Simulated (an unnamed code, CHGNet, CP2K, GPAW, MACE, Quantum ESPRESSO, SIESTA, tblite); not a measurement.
# Running void in ZrH (64 atoms) with SIESTA, part 2 of 2

How do the settings of SIESTA change the result for void in ZrH (64 atoms)? A plane-wave run serves as the yardstick.

Program: SIESTA 5.4.2; the method stands at each step. Banners, paths, timers and routine set-up lines are dropped from the logs unmarked, and long logs keep their key lines alone; longer cuts are marked. The potentials were converted by us to PSML.

So far. Step 2 (PBE, DZP, shift 0.01 Ry, mesh 300 Ry): Forces lie 3.7 % from the reference's. Step 3 (PBE, SZP, shift 0.01 Ry, mesh 300 Ry): Against the first run (3.7 %), the force difference from the reference is 12 %, with 544 basis functions against 768: the smaller basis costs accuracy.

**4. PBE, DZP, shift 0.01 Ry, mesh 200 Ry**

Method: Kohn-Sham DFT, PBE, PseudoDojo 0.4.1 norm-conserving pseudopotentials (converted to PSML), numerical atomic orbitals (DZP), diagonalisation.

input.fdf

```
SystemLabel cell
NumberOfAtoms 64
NumberOfSpecies 2
%block ChemicalSpeciesLabel
  1 40 Zr
  2 1 H
%endblock ChemicalSpeciesLabel
LatticeConstant 1.0 Ang
%block LatticeVectors
  9.72840 0.00000 0.00000
  0.00000 9.72840 0.00000
  0.00000 0.00000 9.89600
%endblock LatticeVectors
PAO.BasisSize DZP
PAO.EnergyShift 0.01 Ry
XC.Functional GGA
XC.Authors PBE
MeshCutoff 200 Ry
%block kgrid_Monkhorst_Pack
  1 0 0 0.0
  0 1 0 0.0
  0 0 1 0.0
%endblock kgrid_Monkhorst_Pack
SolutionMethod diagon
OccupationFunction FD
ElectronicTemperature 580 K
SCF.Mixer.Method Pulay
SCF.Mixer.Weight 0.05
SCF.Mixer.History 8
SCF.Mix Hamiltonian
MaxSCFIterations 300
SCF.DM.Tolerance 1e-04
SCF.H.Tolerance 1.0e-3 eV
WriteForces T
Write.HirshfeldPop T
Write.VoronoiPop T
Write.DM F
Write.H F
XML.Write F
AtomicCoordinatesFormat Fractional
%block AtomicCoordinatesAndAtomicSpecies
[... 64 atom lines left out: the same atoms as in the first run ...]
%endblock AtomicCoordinatesAndAtomicSpecies
```

On the command line:

```bash
OMP_NUM_THREADS=1 siesta < input.fdf > output.txt
```

Log:

```text
Version         : 5.4.2
reinit: System Name:
reinit: System Label: cell
initatom: Reading input for the pseudopotentials and atomic orbitals ----------
Species number:   1 Atomic number:   40 Label: Zr
Species number:   2 Atomic number:    1 Label: H
Ground state valence configuration (from tables):   5s02  5p00  4d02  4f00
Ground state valence configuration (from tables):   1s01  2p00  3d00  4f00
---- Processing specs for species: Zr
GGA--PBE XC_GGA_X_PBE--XC_GGA_C_PBE pb
Semicore shell(s) with  8 electrons included in the valence for Zr
---- Processing specs for species: H
GGA--PBE XC_GGA_X_PBE--XC_GGA_C_PBE pb
Semicore shell(s): 4s 4p
Fallback to non-perturbative polarization scheme for Zr
Please see the manual if this is not desired in principle
[... lines left out ...]
Total number of electrons:   416.000000
[... lines left out ...]
stepf: Fermi-Dirac step function
        iscf     Eharris(eV)        E_KS(eV)     FreeEng(eV)     dDmax    Ef(eV) dHmax(eV)
[... lines left out ...]
SCF Convergence by DM+H criterion
[... lines left out ...]
SCF cycle converged after 28 iterations
[... lines left out ...]
   Max    1.779618
[... lines left out ...]
   Max    1.779618    constrained
Stress tensor Voigt[x,y,z,yz,xz,xy] (kbar):       41.04       37.43       14.60       -0.44        2.90       -0.21
[... lines left out ...]
siesta: Enl     =      4492.051432
siesta: DEna    =       549.554111
siesta: DUscf   =        24.437250
siesta: Ex      =     -8351.712311
siesta: Ec      =      -666.906189
siesta: Exc     =     -9018.618500
siesta: Eharris =    -44580.037807
siesta: Etot    =    -44580.037796
siesta: FreeEng =    -44580.386832
siesta: Final energy (eV):
siesta:  Band Struct. =  -10896.033385
siesta:       Kinetic =   13019.750976
siesta:       Hartree =    9058.955798
siesta:         Exch. =   -8351.712311
siesta:         Corr. =    -666.906189
siesta:   Exch.-corr. =   -9018.618500
siesta:  Ion-electron =  -34427.346944
siesta:       Ion-ion =  -23212.779126
siesta:         Total =  -44580.037796
siesta:         Fermi =      -5.064079
siesta: Stress tensor (static) (eV/Ang**3):
siesta:     0.025613   -0.000129    0.001807
siesta:    -0.000129    0.023363   -0.000276
siesta:     0.001807   -0.000276    0.009115
siesta: Cell volume =        936.574922 Ang**3
siesta: Pressure (static):
siesta:                Solid            Molecule  Units
siesta:          -0.00021090         -0.00016831  Ry/Bohr**3
siesta:          -0.01936393         -0.01545337  eV/Ang**3
siesta:         -31.02444164        -24.75903117  kBar
    Orbital volume contribution        =          47.714789 eV
    (Free)E + p_basis*V_orbitals       =      -44532.672043 eV
    (Free)Eharris+ p_basis*V_orbitals  =      -44532.672054 eV
Hirshfeld Atomic Populations:
Atom #   charge [q] valence [e]  Species
     1     0.142384   11.857616  Zr
     2     0.145005   11.854995  Zr
     3    -0.141767    1.141767  H
     4    -0.146343    1.146343  H
     5     0.124404   11.875596  Zr
[...]
7    -0.149839    1.149839  H
[...]
--------------------
 Total    -0.000020
Voronoi Atomic Populations:
Atom #   charge [q] valence [e]  Species
[...]
61    -0.228909    1.228909  H
    62     0.205987   11.794013  Zr
    63     0.223172   11.776828  Zr
    64    -0.244614    1.244614  H
--------------------
 Total    -0.000023
```

Compared with the plane-wave run:

- r.m.s. force component: 0.3933 eV/Å
- r.m.s. difference of force components: 14.52 meV/Å
- longest difference of force vectors: 69.08 meV/Å
- force difference over r.m.s. force: 3.751 %
- slope of forces against the reference's: 1.015
- correlation of force components: 0.9994
- pressure: -3.102 GPa
- pressure difference: -1.565 GPa
- energy less the same-level run's: -0.072 meV/atom
- r.m.s. force difference from the same-level run: 1.664 meV/Å

Against the first run (3.7 %), the force difference from the reference is 3.8 %: the change moves forces by 1.7 meV/Å r.m.s., so most of the difference comes from elsewhere.

**5. PBEsol, DZP, shift 0.01 Ry, mesh 300 Ry**

Method: Kohn-Sham DFT, PBEsol, PseudoDojo 0.4.1 norm-conserving pseudopotentials (converted to PSML), numerical atomic orbitals (DZP), diagonalisation.

The pseudopotential files are exchanged too: the .psml files are now those for PBEsol.

input.fdf, as its differences from that of step 4:

```diff
@@ -16,4 +16,4 @@
 XC.Functional GGA
-XC.Authors PBE
-MeshCutoff 200 Ry
+XC.Authors PBEsol
+MeshCutoff 300 Ry
 %block kgrid_Monkhorst_Pack
```

On the command line:

```bash
OMP_NUM_THREADS=1 mpirun -np 2 siesta < input.fdf > output.txt
```

Log:

```text
Version         : 5.4.2
reinit: System Name:
reinit: System Label: cell
initatom: Reading input for the pseudopotentials and atomic orbitals ----------
Species number:   1 Atomic number:   40 Label: Zr
Species number:   2 Atomic number:    1 Label: H
Ground state valence configuration (from tables):   5s02  5p00  4d02  4f00
Ground state valence configuration (from tables):   1s01  2p00  3d00  4f00
---- Processing specs for species: Zr
GGA--PBEsol XC_GGA_X_PBE_SOL--XC_GGA_C_PBE_SOL ps
Semicore shell(s) with  8 electrons included in the valence for Zr
[... lines left out ...]
stepf: Fermi-Dirac step function
        iscf     Eharris(eV)        E_KS(eV)     FreeEng(eV)     dDmax    Ef(eV) dHmax(eV)
[... lines left out ...]
SCF Convergence by DM+H criterion
[... lines left out ...]
SCF cycle converged after 26 iterations
[... lines left out ...]
   Max    1.694552
[... lines left out ...]
   Max    1.694552    constrained
Stress tensor Voigt[x,y,z,yz,xz,xy] (kbar):       73.05       69.21       44.76       -0.32        2.97       -0.25
[... lines left out ...]
siesta: FreeEng =    -44553.882552
[... lines left out ...]
siesta:  Ion-electron =  -34414.239734
siesta:       Ion-ion =  -23228.349250
siesta:         Total =  -44553.527051
siesta:         Fermi =      -5.158936
siesta: Stress tensor (static) (eV/Ang**3):
siesta:     0.045597   -0.000156    0.001856
siesta:    -0.000156    0.043196   -0.000200
siesta:     0.001856   -0.000200    0.027939
siesta: Cell volume =        936.574922 Ang**3
siesta: Pressure (static):
siesta:                Solid            Molecule  Units
siesta:          -0.00042379         -0.00040329  Ry/Bohr**3
siesta:          -0.03891071         -0.03702884  eV/Ang**3
siesta:         -62.34183459        -59.32673430  kBar
    Orbital volume contribution        =          47.123239 eV
    (Free)E + p_basis*V_orbitals       =      -44506.759313 eV
    (Free)Eharris+ p_basis*V_orbitals  =      -44506.759324 eV
Hirshfeld Atomic Populations:
Atom #   charge [q] valence [e]  Species
     1     0.139064   11.860936  Zr
     2     0.141021   11.858979  Zr
     3    -0.137925    1.137925  H
     4    -0.142655    1.142655  H
     5     0.120928   11.879072  Zr
[...]
7    -0.146436    1.146436  H
[...]
--------------------
 Total    -0.000020
Voronoi Atomic Populations:
Atom #   charge [q] valence [e]  Species
[...]
61    -0.230074    1.230074  H
    62     0.208360   11.791640  Zr
    63     0.224552   11.775448  Zr
    64    -0.246159    1.246159  H
--------------------
 Total    -0.000019
```

Compared with the plane-wave run:

* r.m.s. force component: 0.3836 eV/Å
* r.m.s. difference of force components: 34.89 meV/Å
* longest difference of force vectors: 151.7 meV/Å
* force difference over r.m.s. force: 9.012 %
* slope of forces against the reference's: 0.9869
* correlation of force components: 0.9959
* pressure: -6.234 GPa
* pressure difference: -4.697 GPa

Against the first run (3.7 %), the force difference from the reference is 9.0 %; the model has changed, so this is no error of the program alone.

The difference per atom is largest on Zr (0.070 eV/Å on average, against 0.020 on H).

**6. PBE, DZP, shift 0.02 Ry, mesh 300 Ry**

Method: Kohn-Sham DFT, PBE, PseudoDojo 0.4.1 norm-conserving pseudopotentials (converted to PSML), numerical atomic orbitals (DZP), diagonalisation.

The pseudopotential files are exchanged too: the .psml files are now those for PBE.

input.fdf, as its differences from that of step 5:

```diff
@@ -14,5 +14,5 @@
 PAO.BasisSize DZP
-PAO.EnergyShift 0.01 Ry
+PAO.EnergyShift 0.02 Ry
 XC.Functional GGA
-XC.Authors PBEsol
+XC.Authors PBE
 MeshCutoff 300 Ry
```

On the command line:

```bash
OMP_NUM_THREADS=1 siesta < input.fdf > output.txt
```

Log:

```text
Version         : 5.4.2
reinit: System Name:
reinit: System Label: cell
initatom: Reading input for the pseudopotentials and atomic orbitals ----------
Species number:   1 Atomic number:   40 Label: Zr
Species number:   2 Atomic number:    1 Label: H
Ground state valence configuration (from tables):   5s02  5p00  4d02  4f00
Ground state valence configuration (from tables):   1s01  2p00  3d00  4f00
---- Processing specs for species: Zr
GGA--PBE XC_GGA_X_PBE--XC_GGA_C_PBE pb
Semicore shell(s) with  8 electrons included in the valence for Zr
---- Processing specs for species: H
GGA--PBE XC_GGA_X_PBE--XC_GGA_C_PBE pb
Semicore shell(s): 4s 4p
Fallback to non-perturbative polarization scheme for Zr
Please see the manual if this is not desired in principle
[... lines left out ...]
Total number of electrons:   416.000000
[... lines left out ...]
stepf: Fermi-Dirac step function
        iscf     Eharris(eV)        E_KS(eV)     FreeEng(eV)     dDmax    Ef(eV) dHmax(eV)
[... lines left out ...]
SCF Convergence by DM+H criterion
[... lines left out ...]
SCF cycle converged after 24 iterations
[... lines left out ...]
   Max    1.726540
[... lines left out ...]
   Max    1.726540    constrained
Stress tensor Voigt[x,y,z,yz,xz,xy] (kbar):       65.20       61.71       29.92       -0.36        3.02       -0.32
[... lines left out ...]
siesta: Enl     =      4459.334741
siesta: DEna    =       810.919599
siesta: DUscf   =        33.076522
siesta: Ex      =     -8350.943396
siesta: Ec      =      -666.502978
siesta: Exc     =     -9017.446374
siesta: Eharris =    -44559.464551
siesta: Etot    =    -44559.464503
siesta: FreeEng =    -44559.809323
siesta: Final energy (eV):
siesta:  Band Struct. =  -10471.430890
siesta:       Kinetic =   13045.513814
siesta:       Hartree =    9074.556241
siesta:         Exch. =   -8350.943396
siesta:         Corr. =    -666.502978
siesta:   Exch.-corr. =   -9017.446374
siesta:  Ion-electron =  -34059.046228
siesta:       Ion-ion =  -23603.041956
siesta:         Total =  -44559.464503
siesta:         Fermi =      -4.061787
siesta: Stress tensor (static) (eV/Ang**3):
siesta:     0.040694   -0.000200    0.001886
siesta:    -0.000200    0.038519   -0.000227
siesta:     0.001886   -0.000227    0.018674
siesta: Cell volume =        936.574922 Ang**3
siesta: Pressure (static):
siesta:                Solid            Molecule  Units
siesta:          -0.00035538         -0.00031594  Ry/Bohr**3
siesta:          -0.03262911         -0.02900869  eV/Ang**3
siesta:         -52.27759187        -46.47703820  kBar
    Orbital volume contribution        =          36.290535 eV
    (Free)E + p_basis*V_orbitals       =      -44523.518789 eV
    (Free)Eharris+ p_basis*V_orbitals  =      -44523.518837 eV
Hirshfeld Atomic Populations:
Atom #   charge [q] valence [e]  Species
     1     0.140465   11.859535  Zr
     2     0.145045   11.854955  Zr
     3    -0.141173    1.141173  H
     4    -0.145312    1.145312  H
     5     0.125332   11.874668  Zr
[...]
7    -0.148586    1.148586  H
[...]
--------------------
 Total     0.000081
Voronoi Atomic Populations:
Atom #   charge [q] valence [e]  Species
[...]
61    -0.265462    1.265462  H
    62     0.221378   11.778622  Zr
    63     0.245516   11.754484  Zr
    64    -0.277675    1.277675  H
--------------------
 Total     0.000082
```

Against the reference:

```
r.m.s. force component                  : 0.3736 eV/Å
r.m.s. difference of force components   : 33.92 meV/Å
longest difference of force vectors     : 152.3 meV/Å
force difference over r.m.s. force      : 8.762 %
slope of forces against the reference's : 0.9618
correlation of force components         : 0.9967
pressure                                : -5.228 GPa
pressure difference                     : -3.691 GPa
```

Against the first run (3.7 %), the force difference from the reference is 8.8 %.

The difference per atom is largest on Zr (0.070 eV/Å on average, against 0.025 on H).

**7. All runs compared**

Differences are against the plane-wave reference, forces as r.m.s. over components; share is that over the reference's r.m.s. force, slope the least-squares factor from reference forces to these. Total energies of different programs have different zeros and aren't compared.

| run | Δ force, r.m.s. (meV/Å) | share (%) | slope | Δ pressure (GPa) |
| --- | --- | --- | --- | --- |
| reference | - | - | - | - |
| SIESTA PBE, DZP, shift 0.01 Ry, mesh 300 Ry | 14.4 | 3.72 | 1.015 | -1.56 |
| SIESTA PBE, SZP, shift 0.01 Ry, mesh 300 Ry (coarse) | 45.5 | 11.8 | 1.056 | -0.576 |
| SIESTA PBE, DZP, shift 0.01 Ry, mesh 200 Ry | 14.5 | 3.75 | 1.015 | -1.57 |
| SIESTA PBEsol, DZP, shift 0.01 Ry, mesh 300 Ry | 34.9 | 9.01 | 0.987 | -4.70 |
| SIESTA PBE, DZP, shift 0.02 Ry, mesh 300 Ry | 33.9 | 8.76 | 0.962 | -3.69 |

Rows marked coarse were listed beforehand as settings not expected to be converged; some can still land near the reference.

Mean charges by element (e), by run and scheme:

| run | scheme | Zr | H |
| --- | --- | --- | --- |
| SIESTA PBE, DZP, shift 0.01 Ry, mesh 300 Ry | Hirshfeld | +0.15 | -0.15 |
| SIESTA PBE, DZP, shift 0.01 Ry, mesh 200 Ry | Hirshfeld | +0.15 | -0.15 |
| SIESTA PBEsol, DZP, shift 0.01 Ry, mesh 300 Ry | Hirshfeld | +0.15 | -0.15 |
| SIESTA PBE, DZP, shift 0.02 Ry, mesh 300 Ry | Hirshfeld | +0.15 | -0.15 |

Within one program, basis, potentials and functional, energies share a zero. Each run against its twin at the usual cutoff or grid and solver:

| run | twin | Δ energy (meV/atom) | Δ force, r.m.s. (meV/Å) |
| --- | --- | --- | --- |
| SIESTA PBE, DZP, shift 0.01 Ry, mesh 200 Ry | DZP, shift 0.01 Ry, mesh 300 Ry | -0.072 | 1.66 |

**8. What came out**

| Item | Value |
| --- | --- |
| nearest in forces | SIESTA PBE, DZP, shift 0.01 Ry, mesh 300 Ry, 3.7 % |

**Reading.** The PBE runs in local orbitals, coarse settings apart, differ by 3.7 % (SIESTA PBE, DZP, shift 0.01 Ry, mesh 300 Ry) to 8.8 % (SIESTA PBE, DZP, shift 0.02 Ry, mesh 300 Ry); basis, grid and potentials can all enter. Rows with another functional or a dispersion term differ by 9.0 % (SIESTA PBEsol, DZP, shift 0.01 Ry, mesh 300 Ry), which mixes the change of model with differences of basis and potentials. Runs with settings chosen to be coarse differ by 12 % (SIESTA PBE, SZP, shift 0.01 Ry, mesh 300 Ry), their programs' other errors included. In pressure, SIESTA PBE, DZP, shift 0.02 Ry, mesh 300 Ry misses by -3.7 GPa, at the same functional. The mean charges agree among these rows within 0.01 e. The reference's pressure holds the uncorrected Pulay stress of its 45 Ry basis, so small pressure differences, and their order, may be the reference's own error. The reference's pressure of -1.5 GPa belongs to a cell and atoms that aren't relaxed at this level. The runs have no spin polarisation, so any moments at edges, vacancies or dangling bonds can't form. The electronic-structure runs sample only Γ, in a cell whose shortest periodic width is 10 Å, which is coarse for a cell with partly filled levels.

[Also dropped from logs without a mark: logging warnings of Python, and SIESTA's first energy breakdown and zero terms.]

[Logs are printed without paths, hosts, clocks, repeated set-up lines and the standing remarks that a program may print on its own settings, such as how far it seeks lower states.]

[Hosts, paths, dates, database ids (printed as entryN), source tags and the programs' standing remarks are cut or masked in the printed files.]

[In the cut log the line «Semicore shell(s)» belongs to another species than the heading above it.]

[This study's Quantum ESPRESSO runs used version 7.5.]
